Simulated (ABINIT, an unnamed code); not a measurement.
# CuCl (R3m): one GW calculation in two programs, part 2 of 2

At matched settings, how closely do two programs agree for CuCl (R3m)?

ABINIT 10.8.3 and the unnamed code; LDA and many-body steps on it, plane waves. Known limits of the many-body steps: not at the basis limit; mesh may overstate the screening; d shell near the gap, gap tends to lie low; coarse k mesh.

So far. Step 3 (Screening, 4×4×4 mesh, 49 bands, screening to 114.3 eV): Local fields lower ε∞ by 2 %. On a Γ-centred mesh this coarse the value itself is usually too large, while a short band sum pulls it down. Step 4 (ABINIT, norm-conserving, Godby-Needs plasmon pole): The gap on the mesh goes from 0.40 eV to 1.54 eV, a correction of +1.14 eV.

In doubt: a PseudoDojo file used here is known to give poor structures and forces, which bears on pressures, cells, forces and phonons.

### Step 5. The unnamed code, norm-conserving, Godby-Needs plasmon pole

This step: unnamed code; G0W0 on LDA, plane waves, norm-conserving pseudopotentials.

G0W0 replaces the xc potential by the self-energy, built once from these orbitals. Only a window of levels is corrected, while the sums run over the empty bands that the input names.

input.yaml reads:

```yaml
crystal:
  lattice:
    - [1.9171589926, 1.1068722605, 3.0685595079]
    - [-1.9171589926, 1.1068722605, 3.0685595079]
    - [0.0, -2.213744521, 3.0685595079]
  atoms:
    - { symbol: Cu, position: [0.987294, 0.987294, 0.987294] }
    - { symbol: Cl, position: [0.245706, 0.245706, 0.245706] }
kpoints:
  mp_grid: { grid: [4, 4, 4] }
hamiltonian:
  xc: lda
  pseudopotentials: { kind: nc, accuracy: standard }
scf:
  occupations: { method: fixed }
gw:
  n_empty_bands: 36
  ecut_chi: 114.29
  qp_bands: [v2, c2]
  qp_kpoints: [[0.0, 0.0, 0.0]]
  screening: { model: godby_needs }
  pair_densities: pseudo
  plasmon_pole_fit_frequency: 30.2917
basis:
  ecutwfc: 1034.03
```

On the command line:

```sh
> dft run input.yaml --threads 4 --pin off --max-ram 7372MiB --backend cpu --events-out ev --progress --plain --runs-dir out
```

What it wrote:

```text
Warning: basis.ecutwfc = 1034.03 eV is below the records' recommended 1251.723767 eV, and the density's cutoff is lower with it unless basis.ecutrho_ratio is high enough to keep the records' density cutoff: compare with a run at a higher cutoff
Engine: dft, aarch64-unknown-linux-gnu
Pseudopotentials: kind: nc
Pseudopotential: Cu, nc, valence charge 19, recommended cutoff 1251.723767 eV (normal), Cu.nc.paw (PseudoDojo's, or run here from an input of PseudoDojo's; its table is named by hamiltonian.pseudopotentials.accuracy)
Pseudopotential: Cl, nc, valence charge 7, recommended cutoff 761.918815 eV (normal), Cl.nc.paw (PseudoDojo's, or run here from an input of PseudoDojo's; its table is named by hamiltonian.pseudopotentials.accuracy)
Functional definition: SPW92
  exchange = slater_x
  correlation = pw_c
Crystal: 2 atoms, lattice volume = 39.070 Å³
Basis set: ecut = 1034.03 eV, 2921 PW (Γ)
Bands: 17, of which v1, the nominal top of the filled ones, is band 13 counted from 1 (12 counted from 0)
Symmetry: 6 space group operations
Space group: R3m (ITA 160), of the structure as read, at distance tolerance 3.4e-5 Å
k-points: 13 of 64 (time reversal used)
Non-local potential: Cu, projectors of the file, l = 0: 2, l = 1: 2, l = 2: 2
Non-local potential: Cl, projectors of the file, l = 0: 2, l = 1: 2, l = 2: 2
Initial density: superposition of atomic densities (chi_scale 0.1, normalization cell, long waves kept (reshape's long-wave potential 0.00 eV rms))
Initial wavefunctions: pseudopotential atomic-orbital guess
Functional: x = slater, c = lda
SCF iter   1: F=—  HF=-5603.307215 eV  |F-HF|=—  |Δ(HF+E_count)|=         —  Δρ=1.01e-1  dr2=3.23e0  ethr=3.10e-3  ⟨swp⟩=5.2  Hψ=1053  notcnv=0  defer=14
preconditioner: auto → none  [insulator: Δε(μ)=1.478 eV  Ē_g=11.246 eV  n_scr=14 (ndim 8)  ℏωp=25.2 eV  f_vac=0.092  ε∞_Penn≈6.0]
SCF iter   2: F=—  HF=-5602.954577 eV  |F-HF|=—  |Δ(HF+E_count)|=   3.53e-1  Δρ=1.02e-1  dr2=2.85e0  ethr=3.10e-3  ⟨swp⟩=3.0  Hψ=586  notcnv=0  defer=17
SCF iter   3: F=—  HF=-5602.404352 eV  |F-HF|=—  |Δ(HF+E_count)|=   5.50e-1  Δρ=1.55e-2  dr2=6.73e-2  ethr=3.10e-3  ⟨swp⟩=4.0  Hψ=558  notcnv=0  defer=20
SCF iter   4: F=—  HF=-5602.386551 eV  |F-HF|=—  |Δ(HF+E_count)|=   1.78e-2  Δρ=4.75e-3  dr2=3.51e-3  ethr=2.59e-4  ⟨swp⟩=2.2  Hψ=357  notcnv=0  defer=26
SCF iter   5: F=—  HF=-5602.385969 eV  |F-HF|=—  |Δ(HF+E_count)|=   5.81e-4  Δρ=1.96e-3  dr2=1.11e-3  ethr=1.35e-5  ⟨swp⟩=3.6  Hψ=378  notcnv=0  defer=25
SCF iter   6: F=—  HF=-5602.385711 eV  |F-HF|=—  |Δ(HF+E_count)|=   2.58e-4  Δρ=3.57e-4  dr2=4.09e-5  ethr=4.27e-6  ⟨swp⟩=2.0  Hψ=284  notcnv=0  defer=21
SCF iter   7: F=—  HF=-5602.385702 eV  |F-HF|=—  |Δ(HF+E_count)|=   9.32e-6  Δρ=3.29e-5  dr2=2.16e-7  ethr=1.57e-7  ⟨swp⟩=2.0  Hψ=286  notcnv=0  defer=13
SCF iter   8: F=-5602.385702 eV  HF=-5602.385702 eV  |F-HF|=1.80e-8  |Δ(HF+E_count)|=   5.46e-9  Δρ=9.91e-6  dr2=2.39e-8  ethr=3.85e-10  ⟨swp⟩=6.5  Hψ=1055  notcnv=0
SCF 1 converged in 8 iterations: F = -5602.385702 eV  dr2 = 2.39e-8
NSCF: frozen V_eff on 13 k-points
G₀W₀ screening: q 1/13
[... further progress lines ...]
NSCF: frozen V_eff on 1 k-points
NSCF: frozen V_eff on 1 k-points
[...]
SCF converged after 8 iterations
Free energy (F): -5602.385702 eV
Harris-Foulkes:  -5602.385702 eV  (|F-HF|=1.80e-8)
Internal energy: -5602.385702 eV  (E = F + TS)
E sigma→0 (E₀):  -5602.385702 eV
Fermi energy:    7.371948 eV
--- Per-component energies (eV) ---
  E_band       = -517.005232
  E_kinetic    = 2530.136683
  E_local      = -6023.011780  (includes V_loc(G=0)·N_el)
  E_nonlocal   = -860.651498
  E_hartree    = 2298.521456
  E_xc         = -749.244768
  E_vxc        = -760.529817  (∫ρ·V_xc dr)
  E_ewald      = -2798.135795
  E_smearing   = -0.000000  (= −TS)
  E_closure    = 0.000000  (closes the sum)
  Σ components = -5602.385702   (vs F -5602.385702, Δ=0.00e0)
--- Band table (eV; the first three rows and the last of 13) ---
  k-point 0: bands = [... 9 lower, 5.7495, 7.2514, 7.3719, 7.3719, 7.7605, 13.8291, 13.8291, 14.1482]
  k-point 1: bands = [... 9 lower, 5.7495, 6.4127, 7.0371, 7.0540, 9.4660, 13.2510, 14.4818, 14.5043]
  k-point 2: bands = [... 9 lower, 5.8190, 5.8774, 6.6597, 6.7684, 10.1601, 14.0365, 14.3534, 14.5339]
  k-point 12: bands = [... 9 lower, 5.8391, 5.9572, 6.8273, 6.8273, 9.9619, 14.1167, 14.1894, 14.1894]
--- G₀W₀: ω_p = 30.2917 eV, 64 q-points, 36 empty bands' worth ---
  eigenvalues of the whole cell's RPA ε∞ on this k-mesh (on a slab, of 1 + 4πα/V) = 15.0112, 31.7381, 31.7381; static W/v taken at q = 0 is 0.039414
  GN-PPA: 151118/757785 pairs with Re ω̃² < 0 across q-mesh
  bands read: the sum over 49 bands ends inside a degenerate multiplet in 2 slots, whose members it reads at an even weight; the widest, k=0: bands 49 to 50 (counted from 1) at 1/2 each
    ik  band        ε_KS         Σx   Σc(E_QP)       V_xc       Z   E_QP_lin       E_QP  E_QP is
     0    12      7.3719   -35.5378     6.6804   -28.3211  0.7404     6.8328     6.8357  root
     0    13      7.3719   -35.5378     6.6804   -28.3211  0.7404     6.8328     6.8357  root
     0    14      7.7605    -6.8724    -3.9437   -11.4899  0.8052     8.4373     8.4343  root
     0    15     13.8291    -6.0138    -4.5700   -11.6489  0.8026    14.9037    14.8942  root
```

Run time: 5.7 s. Hardware: 4 threads of Arm Neoverse V1, shared host; peak memory 0.37 GiB.

This step gave:

| Property | Result |
| --- | --- |
| G0W0 gap on the points computed | 1.599 eV |
| starting gap on the mesh | 0.3886 eV |
| Z at the valence top | 0.7404 |
| Z at the conduction bottom | 0.8052 |
| k of the valence top | 0, 0, 0 |
| k of the conduction bottom | 0, 0, 0 |
| gap by the linearised equation | 1.605 eV |

Against G0W0 in ABINIT (4×4×4 mesh, 49 bands, screening to 114.3 eV, Godby-Needs plasmon pole), the gap moves by +0.061 eV.

### Step 6. The unnamed code, norm-conserving, contour deformation

Changes to input.yaml since step 5:

```diff
@@ -20,5 +20,4 @@
   qp_kpoints: [[0.0, 0.0, 0.0]]
-  screening: { model: godby_needs }
+  screening: { model: contour_deformation }
   pair_densities: pseudo
-  plasmon_pole_fit_frequency: 30.2917
 basis:
```

What it wrote:

```text
[...]
Crystal: 2 atoms, lattice volume = 39.070 Å³
Basis set: ecut = 1034.03 eV, 2921 PW (Γ)
Bands: 17, of which v1, the nominal top of the filled ones, is band 13 counted from 1 (12 counted from 0)
Symmetry: 6 space group operations
[...]
k-points: 13 of 64 (time reversal used)
[...]
SCF iter   1: F=—  HF=-5603.307215 eV  |F-HF|=—  |Δ(HF+E_count)|=         —  Δρ=1.01e-1  dr2=3.23e0  ethr=3.10e-3  ⟨swp⟩=5.2  Hψ=1053  notcnv=0  defer=14
[...]
SCF iter   8: F=-5602.385702 eV  HF=-5602.385702 eV  |F-HF|=1.80e-8  |Δ(HF+E_count)|=   5.46e-9  Δρ=9.91e-6  dr2=2.39e-8  ethr=3.85e-10  ⟨swp⟩=6.5  Hψ=1055  notcnv=0
SCF 1 converged in 8 iterations: F = -5602.385702 eV  dr2 = 2.39e-8
NSCF: frozen V_eff on 13 k-points
G₀W₀ screening: q 1/13
[... further progress lines ...]
[...]
SCF converged after 8 iterations
Free energy (F): -5602.385702 eV
[...]
Internal energy: -5602.385702 eV  (E = F + TS)
E sigma→0 (E₀):  -5602.385702 eV
Fermi energy:    7.371948 eV
[...]
--- Band table (eV; the first three rows and the last of 13) ---
  k-point 0: bands = [... 9 lower, 5.7495, 7.2514, 7.3719, 7.3719, 7.7605, 13.8291, 13.8291, 14.1482]
  k-point 1: bands = [... 9 lower, 5.7495, 6.4127, 7.0371, 7.0540, 9.4660, 13.2510, 14.4818, 14.5043]
  k-point 2: bands = [... 9 lower, 5.8190, 5.8774, 6.6597, 6.7684, 10.1601, 14.0365, 14.3534, 14.5339]
  k-point 12: bands = [... 9 lower, 5.8391, 5.9572, 6.8273, 6.8273, 9.9619, 14.1167, 14.1894, 14.1894]
--- G₀W₀: contour deformation, 8 samples at zero and on the imaginary axis and 2 off it, 64 q-points, 36 empty bands' worth ---
[...]
`?` marks the rows in doubt; gw_qp.tsv's column doubts and the gw_qp event give each row's grounds
[...]
0    12      7.3719   -35.5378     6.8042   -28.3211  0.6005     6.9059     6.9594  root
     0    13      7.3719   -35.5378     6.8042   -28.3211  0.6005     6.9059     6.9594  root
     0    14      7.7605    -6.8724    -4.1150   -11.4899  0.6612     8.3640     8.2630  root ?
     0    15     13.8291    -6.0138    -4.9896   -11.6489  0.6487    14.7205    14.4747  root ?
```

Run time: 6.7 s. Hardware: 4 threads; peak memory 0.37 GiB; 25 s of CPU time.

Numbers from this step:

| Item | Value |
| --- | --- |
| G0W0 gap on the points computed | 1.304 eV |
| starting gap on the mesh | 0.3886 eV |
| Z at the valence top | 0.6005 |
| Z at the conduction bottom | 0.6612 |
| k of the valence top | 0, 0, 0 |
| k of the conduction bottom | 0, 0, 0 |
| gap by the linearised equation | 1.458 eV |

Against G0W0 in ABINIT (4×4×4 mesh, 49 bands, screening to 114.3 eV, Godby-Needs plasmon pole), the gap moves by −0.234 eV.

### Step 7. The runs together

Times are wall times on the hardware named with each run, good to a factor of about two. A run's time includes the screening step that it read.

```csv
run,mesh,bands,screening cutoff (eV),DFT gap (eV),gap on the mesh (eV),direct (eV),ε∞ used,time
"ABINIT, norm-conserving, Godby-Needs plasmon pole",4×4×4,49,114.3,0.395,1.538,1.538,23.79,-
"unnamed code, norm-conserving, Godby-Needs plasmon pole",4×4×4,49,114.29,0.389,1.599,-,26.16,5.7 s
"unnamed code, norm-conserving, contour deformation",4×4×4,49,114.29,0.389,1.304,-,26.16,6.7 s
```

### Step 8. Outcome

| Quantity | Value |
| --- | --- |
| ABINIT, norm-conserving, Godby-Needs plasmon pole | 1.538 eV |
| unnamed code, norm-conserving, Godby-Needs plasmon pole | 1.599 eV |
| unnamed code, norm-conserving, contour deformation | 1.304 eV |
| known limits | not at the basis limit; mesh may overstate the screening; d shell near the gap, gap tends to lie low; coarse k mesh |

In words: unnamed code, norm-conserving, Godby-Needs plasmon pole lies +0.061 eV from ABINIT, norm-conserving, Godby-Needs plasmon pole; the starts differ by −0.007 eV and the shifts by +0.067 eV. The unnamed code solves the quasiparticle equation for its root while ABINIT linearises it; linearised, the unnamed code gives 1.605 eV, +0.067 eV from ABINIT. The unnamed code, norm-conserving, contour deformation lies −0.234 eV from ABINIT, norm-conserving, Godby-Needs plasmon pole; the starts differ by −0.007 eV and the shifts by −0.228 eV. The unnamed code solves the quasiparticle equation for its root while ABINIT linearises it; linearised, the unnamed code gives 1.458 eV, −0.080 eV from ABINIT. The unnamed code builds its density on the GW mesh itself and its time holds the whole chain; ABINIT read a density from a denser mesh. Bands and cutoff are finite, so the gap is not at the basis limit. The miss can reach some tenths of an eV and take either sign; the mesh is an error of its own. In the G0W0 runs levels were corrected at 1 k point alone, so a gap called «on the mesh» is the least over those, and an edge elsewhere would be missed. The 4×4×4 mesh is coarse for this cell (its supercell is 15 Å along the shortest edge). The RPA ε∞ on it, from the LDA start, is 15.01 and 31.74; such meshes misread the long-range screening, most where the gap is narrow. For the LDA start: The RPA ε∞ on this mesh reaches over 25; with a narrow direct gap a coarse mesh can overstate it, and the correction is then too small. A d shell, filled or nearly so, lies near the gap. One-shot GW converges very slowly in bands there, not always from below, and on a semilocal start the gap tends to come out low; starts rich in exact exchange can overshoot instead. The program marks a band-edge row as in doubt, so the gap is less sure than its digits.

[Paths, hosts, dates, memory and timing lines, banners, echoed tables and standing remarks are left out of the program output.]

[Logs are printed without paths, hosts, clocks, repeated set-up lines and the standing remarks that a program may print on its own settings, such as how far it seeks lower states.]

[Runs of the session that timed out or met a known fault of the program may be left out.]

[Hosts, paths, dates, database ids (printed as entryN), source tags and the programs' standing remarks are cut or masked in the printed files.]

[G0W0 gaps are taken among the corrected bands and points alone; a level outside them can change the order at an edge.]

[Where the unnamed code stands beside ABINIT at settings called matched, ABINIT's density can come from a denser mesh and the files from another edition; pairs whose starting gaps differed by over 0.03 eV were left out, so agreement reads better than it is.]
